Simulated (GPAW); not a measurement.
# Zn K ELNES/XANES of Zn on a Cd site in CdIn2Se4 from DFT, part 3 of 3

What would an atomic-resolution core-loss or X-ray measurement see at and around this defect? System: Zn on a Cd site in CdIn2Se4.

GPAW 26.7.0; X-ray absorption from dipole matrix elements to empty bands, plane-wave PAW PBE.

So far. Step 5 (Spectrum with XCH, Zn atom 5): Main maxima below 27 eV (height): 4.6 eV (2.22), 11.0 eV (1.20), 18.0 eV (0.99) and 25.4 eV (0.98). A K edge sees empty p states on the absorber. Step 5 (Spectrum with XCH, Zn atom 5): The total-energy difference is 9691.74 eV. One term is added: -30.96 eV, since the hole is spin-paired here and a spin-polarised one costs that much less in the free atom (computed apart). The photon energy is then 9660.78 eV. The tabulated edge of the element is 9659 eV.

## (7) Spectrum with XCH, Se atom 9

The holes are 7.3 Å apart. The excited electron is kept in the cell, where it fills the lowest empty states and screens the hole. After the field has converged, empty bands are computed with the density fixed and the dipole matrix elements are summed.

The absorber has 1 Zn at 2.52 Å and 2 In at 2.64 Å (distorted pyramidal; 2.5 Å from the defect atom).

xas.py

```python
import numpy as np
from ase import Atoms
from ase.parallel import parprint, paropen
from gpaw import GPAW, PW, FermiDirac, Mixer, MixerDif, setup_paths
from gpaw.test import gen
setup_paths.insert(0, '.')
gen('Se', name='fch1s', xcname='PBE', corehole=(1, 0, 1), write_xml=True)
from gpaw.mpi import world
world.barrier()

atoms = Atoms('In4ZnCdSe8',
    cell=[[-2.91963597, 2.91963597, 5.99435028],
     [2.91963597, -2.91963597, 5.99435028],
     [5.83927194, 5.83927194, 0]],
    scaled_positions=[[0.0001751, 0.4998643, 0.2462806],
     [0.4998643, 0.0001751, 0.7537194],
     [0.4998643, 0.0001751, 0.2462806],
     [0.0001751, 0.4998643, 0.7537194],
     [0.4990899, 0.4990899, 0],
     [0.0001915, 0.0001915, 0.5],
     [0.650503, 0.1308173, 0],
     [0.1567951, 0.6065221, 0.5],
     [0.612679, 0.612679, 0.2563339],
     [0.1153284, 0.1153284, 0.7770662],
     [0.1308173, 0.650503, 0],
     [0.6065221, 0.1567951, 0.5],
     [0.1153284, 0.1153284, 0.2229338],
     [0.612679, 0.612679, 0.7436661]],
    pbc=True)
atoms.calc = calc = GPAW(legacy_gpaw=True, mode=PW(400, force_complex_dtype=True), xc='PBE', setups={8: 'fch1s'},
    kpts={'size': (2, 2, 2), 'gamma': True}, occupations=FermiDirac(0.04),
    charge=-1, mixer=Mixer(0.1, 5, 50), maxiter=150,
    convergence={'density': 0.0001, 'eigenstates': 1e-6}, txt='scf.txt')
energy = atoms.get_potential_energy() + calc.get_reference_energy()
ef = calc.get_fermi_level()
out = dict(energy=energy, fermi=ef, forces=atoms.get_forces().tolist())
parprint(f'all-electron energy {energy:.4f} eV, Fermi level {ef:.4f} eV')
ev = np.array([[calc.get_eigenvalues(k, s) for k in range(len(calc.get_ibz_k_points()))] for s in range(calc.get_number_of_spins())])
out['homo'], out['lumo'], out['counts'] = ev[ev < ef].max(), ev[ev > ef].min(), sorted(set((ev < ef).sum((0, 2)).tolist()))
out['filled'] = (ev[:, 0] < ef).sum(1).tolist()

from ase.units import Ha
from gpaw.xas import dipole_matrix_elements
nb = int(calc.get_number_of_electrons() / 2) + 191
top, nb = nb, nb + 8 + nb // 12
nscf = calc.fixed_density(kpts={'size': (2, 2, 2), 'gamma': True}, nbands=nb,
    convergence={'bands': top, 'eigenstates': 5e-3}, maxiter=60, txt='nscf.txt')
cell = atoms.cell.array
ops = [cell.T @ U.T @ np.linalg.inv(cell.T) for U in nscf.wfs.kd.symmetry.op_scc]
filled = [62]  # bands filled in the ground state, by spin
E = np.arange(-6, 28, 0.1)
fwhm = np.interp(E, [4, 25], [2.33, 3.5])
Y, X, zero, highest = 0, 0, 1e9, 1e9
for spin in range(nscf.get_number_of_spins()):
    wfs = nscf.wfs
    mine = wfs.bd.get_slice()  # this rank's bands
    A = dipole_matrix_elements(wfs.setups[8])
    eps = np.zeros((wfs.kd.nibzkpts, nb))
    d = np.zeros((3, A.shape[1], wfs.kd.nibzkpts, nb), complex)
    for kpt in wfs.kpt_u:
        if kpt.s == spin and 8 in kpt.P_ani:
            eps[kpt.k, mine] = kpt.eps_n * Ha
            d[:, :, kpt.k, mine] = (kpt.weight * wfs.nspins / 2) ** 0.5 * np.inner(A, kpt.P_ani[8])
    world.sum(eps)
    world.sum(d)
    T = np.einsum('amkn,bmkn->abkn', d, d.conj()).real
    T = sum(np.einsum('ai,ijkn,bj->abkn', R, T, R) for R in ops) / len(ops)
    empty = np.ones_like(eps, bool) & (np.arange(nb) >= filled[spin])
    zero, highest = min(zero, eps[empty].min()), min(highest, eps[:, top - 1].min())
    lines = [(eps, T, empty)] if spin == 0 else lines + [(eps, T, empty)]
for eps, T, empty in lines:
    f = np.einsum('aakn->akn', T).reshape(3, -1)
    x = eps.ravel() - zero
    w = np.interp(x, E, fwhm) / 2.35482
    g = np.exp(-0.5 * ((E[:, None] - x) / w) ** 2) / (w * (2 * np.pi) ** 0.5)
    Y = Y + (f * empty.ravel()) @ g.T
    X = X + (f * ~empty.ravel()) @ g.T
out.update(E=E.round(2).tolist(), xas=Y.tolist(), xes=X.tolist(), zero=zero, valid=highest - zero, nk=len(eps), nb=nb)
for i in range(0, len(E), 10):
    parprint(f'{E[i]:7.2f}', *(f'{v:10.3e}' for v in Y[:, i]))
import json
with paropen('out.json', 'w') as f:
    json.dump(out, f)
```

Run with:

```console
OMP_NUM_THREADS=1 mpirun -n 4 gpaw python xas.py
```

Numbers of over 12 decimals in the logs are rounded to 6 here.

The program printed:

```text
Input parameters:
  charge: -1
  convergence: {density: 0.0001,
                eigenstates: 1e-06}
  kpts: {gamma: True,
         size: (2, 2, 2)}
  maxiter: 150
  mixer: {backend: pulay,
          beta: 0.1,
          method: separate,
          nmaxold: 5,
          weight: 50}
  mode: {ecut: 400.0,
         force_complex_dtype: True,
         name: pw}
  occupations: {fixmagmom: False,
[...]
*p    :     0.356378
*d    :     0.000000
--------------------------------

Diagonalizing with gridspacing h=0.050

state   all-electron     PAW
-------------------------------
4s:      -1.099374    -1.100023
4p:      -0.643622    -0.644201
*d:                   -0.133486
*f:                   -0.018142
-------------------------------
all-electron energy -1357119.4441 eV, Fermi level 5.1318 eV
[...]
26.00  1.041e-07  1.041e-07  9.848e-08
  27.00  9.398e-08  9.398e-08  9.138e-08
[key lines of the parts left out:]
Converged after 15 iterations.
Dipole moment: (-0.239114, -0.239114, -26.534267) |e|*Ang
Free energy:    -58.377168
Fermi level: 5.13177
```

Wall time 2 min (4 MPI ranks of Arm Neoverse V1, shared host); peak memory 0.41 GiB; 8.1 min of CPU time.

The Se K spectrum, Se atom 9, excited-electron core hole (neutral cell) (energy from the bottom of the conduction band, which holds the excited electron; intensity scaled to a mean of 1 over the first 20 eV):

```tsv
E (eV)	isotropic	ε ∥ x	ε ∥ z
-2.0	0.01	0.00	0.01
-1.5	0.02	0.01	0.04
-1.0	0.06	0.04	0.10
-0.5	0.16	0.12	0.23
0.0	0.34	0.28	0.45
0.5	0.62	0.54	0.76
1.0	0.94	0.86	1.09
1.5	1.21	1.13	1.35
2.0	1.34	1.27	1.47
2.5	1.34	1.28	1.46
3.0	1.29	1.24	1.40
3.5	1.26	1.22	1.34
4.0	1.25	1.23	1.27
4.5	1.21	1.24	1.16
5.0	1.15	1.22	1.03
5.5	1.09	1.17	0.94
6.0	1.05	1.11	0.92
6.5	1.03	1.06	0.97
7.0	1.04	1.03	1.05
7.5	1.04	1.01	1.11
8.0	1.04	1.00	1.12
8.5	1.03	1.00	1.09
9.0	1.01	0.99	1.05
9.5	0.98	0.97	1.00
10.0	0.94	0.95	0.92
10.5	0.88	0.90	0.83
11.0	0.81	0.85	0.73
11.5	0.76	0.80	0.68
12.0	0.74	0.77	0.68
12.5	0.76	0.76	0.75
13.0	0.80	0.77	0.85
13.5	0.84	0.78	0.94
14.0	0.87	0.80	0.99
14.5	0.88	0.83	0.99
15.0	0.90	0.86	0.98
15.5	0.93	0.92	0.97
16.0	0.99	0.99	0.98
16.5	1.04	1.06	1.01
17.0	1.08	1.11	1.02
17.5	1.09	1.13	0.99
18.0	1.06	1.12	0.94
18.5	1.01	1.08	0.88
19.0	0.97	1.02	0.85
19.5	0.93	0.97	0.86
20.0	0.91	0.92	0.90
20.5	0.90	0.88	0.94
21.0	0.88	0.84	0.96
21.5	0.87	0.82	0.97
22.0	0.86	0.82	0.95
22.5	0.86	0.83	0.92
23.0	0.89	0.88	0.91
23.5	0.95	0.96	0.93
24.0	1.03	1.06	0.98
24.5	1.12	1.15	1.06
25.0	1.19	1.23	1.13
25.5	1.23	1.26	1.17
26.0	1.23	1.25	1.18
26.5	1.18	1.20	1.15
27.0	1.12	1.13	1.10
27.5	1.05	1.05	1.04
```

Main maxima below 27 eV (height): 2.2 eV (1.35), 17.4 eV (1.09) and 25.6 eV (1.23). 

The energy difference (zero at 12693 eV) isn't read as a photon energy: for so heavy an absorber the terms left out (the hole's spin, the functional's error) amount to tens of eV or more.

## (8) Spectrum with XCH, Se atom 13

The holes are 7.3 Å apart. The excited electron is kept in the cell, where it fills the lowest empty states and screens the hole. After the field has converged, empty bands are computed with the density fixed and the dipole matrix elements are summed.

The absorber has 2 In at 2.63 Å and 1 Cd at 2.67 Å (distorted pyramidal; 4.7 Å from the defect atom).

Edit xas.py of step 7 so:

```diff
@@ -29,3 +29,3 @@
     pbc=True)
-atoms.calc = calc = GPAW(legacy_gpaw=True, mode=PW(400, force_complex_dtype=True), xc='PBE', setups={8: 'fch1s'},
+atoms.calc = calc = GPAW(legacy_gpaw=True, mode=PW(400, force_complex_dtype=True), xc='PBE', setups={12: 'fch1s'},
     kpts={'size': (2, 2, 2), 'gamma': True}, occupations=FermiDirac(0.04),
@@ -56,3 +56,3 @@
     mine = wfs.bd.get_slice()  # this rank's bands
-    A = dipole_matrix_elements(wfs.setups[8])
+    A = dipole_matrix_elements(wfs.setups[12])
     eps = np.zeros((wfs.kd.nibzkpts, nb))
@@ -60,5 +60,5 @@
     for kpt in wfs.kpt_u:
-        if kpt.s == spin and 8 in kpt.P_ani:
+        if kpt.s == spin and 12 in kpt.P_ani:
             eps[kpt.k, mine] = kpt.eps_n * Ha
-            d[:, :, kpt.k, mine] = (kpt.weight * wfs.nspins / 2) ** 0.5 * np.inner(A, kpt.P_ani[8])
+            d[:, :, kpt.k, mine] = (kpt.weight * wfs.nspins / 2) ** 0.5 * np.inner(A, kpt.P_ani[12])
     world.sum(eps)
```

The program printed:

```text
Input parameters:
  charge: -1
  convergence: {density: 0.0001,
                eigenstates: 1e-06}
  kpts: {gamma: True,
         size: (2, 2, 2)}
  maxiter: 150
  mixer: {backend: pulay,
          beta: 0.1,
          method: separate,
          nmaxold: 5,
          weight: 50}
  mode: {ecut: 400.0,
         force_complex_dtype: True,
         name: pw}
  occupations: {fixmagmom: False,
[...]
*p    :     0.356378
*d    :     0.000000
--------------------------------

Diagonalizing with gridspacing h=0.050

state   all-electron     PAW
-------------------------------
4s:      -1.099374    -1.100023
4p:      -0.643622    -0.644201
*d:                   -0.133486
*f:                   -0.018142
-------------------------------
all-electron energy -1357119.4818 eV, Fermi level 5.2119 eV
[...]
26.00  1.054e-07  1.054e-07  1.001e-07
  27.00  9.386e-08  9.386e-08  9.419e-08
[key lines of the parts left out:]
Converged after 16 iterations.
Dipole moment: (-0.181912, -0.181912, -27.581789) |e|*Ang
Free energy:    -58.416829
Fermi level: 5.21192
```

Wall time 2 min (4 MPI ranks); peak memory 0.41 GiB.

The Se K spectrum, Se atom 13, excited-electron core hole (neutral cell) (energy from the bottom of the conduction band, which holds the excited electron; intensity scaled to a mean of 1 over the first 20 eV):

```tsv
E (eV)	isotropic	ε ∥ x	ε ∥ z
-2.0	0.00	0.00	0.01
-1.5	0.02	0.01	0.03
-1.0	0.05	0.04	0.08
-0.5	0.14	0.12	0.18
0.0	0.31	0.27	0.37
0.5	0.58	0.55	0.64
1.0	0.91	0.89	0.95
1.5	1.21	1.21	1.22
2.0	1.40	1.40	1.39
2.5	1.44	1.44	1.45
3.0	1.41	1.38	1.45
3.5	1.35	1.31	1.43
4.0	1.29	1.25	1.36
4.5	1.22	1.21	1.24
5.0	1.13	1.15	1.10
5.5	1.05	1.08	0.99
6.0	0.99	1.01	0.96
6.5	0.96	0.95	0.98
7.0	0.95	0.91	1.02
7.5	0.95	0.91	1.03
8.0	0.96	0.93	1.01
8.5	0.96	0.95	0.97
9.0	0.95	0.96	0.94
9.5	0.95	0.97	0.91
10.0	0.94	0.97	0.88
10.5	0.92	0.97	0.83
11.0	0.88	0.94	0.76
11.5	0.83	0.90	0.71
12.0	0.80	0.85	0.70
12.5	0.80	0.82	0.75
13.0	0.82	0.80	0.84
13.5	0.84	0.79	0.93
14.0	0.85	0.79	0.97
14.5	0.85	0.79	0.97
15.0	0.86	0.82	0.95
15.5	0.89	0.87	0.94
16.0	0.95	0.95	0.97
16.5	1.02	1.03	1.01
17.0	1.08	1.09	1.06
17.5	1.10	1.11	1.07
18.0	1.08	1.11	1.04
18.5	1.05	1.07	1.00
19.0	1.01	1.03	0.96
19.5	0.97	0.99	0.94
20.0	0.94	0.94	0.94
20.5	0.91	0.90	0.95
21.0	0.89	0.86	0.94
21.5	0.86	0.82	0.92
22.0	0.84	0.81	0.89
22.5	0.84	0.83	0.87
23.0	0.87	0.88	0.86
23.5	0.94	0.96	0.89
24.0	1.03	1.07	0.96
24.5	1.13	1.18	1.04
25.0	1.21	1.25	1.13
25.5	1.25	1.29	1.19
26.0	1.25	1.27	1.21
26.5	1.20	1.21	1.18
27.0	1.13	1.13	1.13
27.5	1.06	1.05	1.09
```

Main maxima below 27 eV (height): 2.4 eV (1.44), 17.6 eV (1.10) and 25.6 eV (1.26). 

## (9) Site by site

```tsv
atom	surroundings	onset shift (eV)	energy of the highest intensity below 24 eV
9	1 Zn at 2.52 Å and 2 In at 2.64 Å (distorted pyramidal; 2.5 Å from the defect atom)	+0.00	2.2
13	2 In at 2.63 Å and 1 Cd at 2.67 Å (distorted pyramidal; 4.7 Å from the defect atom)	-0.04	2.4
```

On one energy scale, from the first site's zero:

```tsv
E (eV)	atom 9	atom 13
-2.0	0.01	0.01
-1.0	0.06	0.06
0.0	0.34	0.32
1.0	0.94	0.93
2.0	1.34	1.40
3.0	1.29	1.40
4.0	1.25	1.29
5.0	1.15	1.13
6.0	1.05	0.99
7.0	1.04	0.95
8.0	1.04	0.96
9.0	1.01	0.95
10.0	0.94	0.94
11.0	0.81	0.88
12.0	0.74	0.80
13.0	0.80	0.82
14.0	0.87	0.85
15.0	0.90	0.86
16.0	0.99	0.96
17.0	1.08	1.08
18.0	1.06	1.08
19.0	0.97	1.00
20.0	0.91	0.94
21.0	0.88	0.88
22.0	0.86	0.84
23.0	0.89	0.88
24.0	1.03	1.04
25.0	1.19	1.22
26.0	1.23	1.25
27.0	1.12	1.13
```

## (10) Outcome

```yaml
absorber_and_edge: Zn K, atom 5 of the ground-state input (counted from 1)
surroundings: 2 Se at 2.51 Å and 2 Se at 2.52 Å (tetrahedral; the defect atom itself)
highest_intensity_below_24_ev: 4.6 eV above the zero, height 2.22
photon_energy_of_the_zero_with_the_added_terms: 9660.8 eV (raw 9691.7 eV; uncertain by a few eV)
```

**Reading.** The Zn K edge of atom 5, with 2 Se at 2.51 Å and 2 Se at 2.52 Å (tetrahedral; the defect atom itself), has its highest intensity of the first 24 eV at 4.6 eV above the zero, near 9665 eV in photon energy (uncertain by a few eV), 2.2 times the mean level of the first 20 eV (Gaussian full width 1.67 eV up to 4 eV, rising linearly to 3.5 eV at 25 eV). The Se K spectra of the 2 sites differ in shape by up to 5 % r.m.s. after the best shift, and their zeros spread over 0.04 eV. At the Zn K edge of atom 5 polarisation matters most near 4.4 eV, where the curves differ by 1.6 on this scale. The script folds with a Gaussian, whereas the core hole's own line is a Lorentzian, so the onset is too steep and the first peak too high. In so small a cell the defects form an ordered array, and no site is far from one. The mesh is coarse (0.46 Å⁻¹ between points), so small maxima may be mesh ripples. Lifetime broadening is put in by hand, and intensities beyond about 20 eV depend on it and on the partial waves; weight that the partial waves miss at high energy is lost.

[Banner, clock and machine lines of the logs are left out without a mark of their own.]

[Logs are printed without paths, hosts, clocks, repeated set-up lines and the standing remarks that a program may print on its own settings, such as how far it seeks lower states.]

[Hosts, paths, dates, database ids (printed as entryN), source tags and the programs' standing remarks are cut or masked in the printed files.]

[Lists of maxima count a maximum above −3 eV only where it reaches 4 % of the highest in the window and stands out from its surroundings by 2 % of it (1.5 % where it reaches 55 %); shoulders and weaker maxima are passed over, and of the rest the first, up to two pre-edge ones and the few strongest are named.]
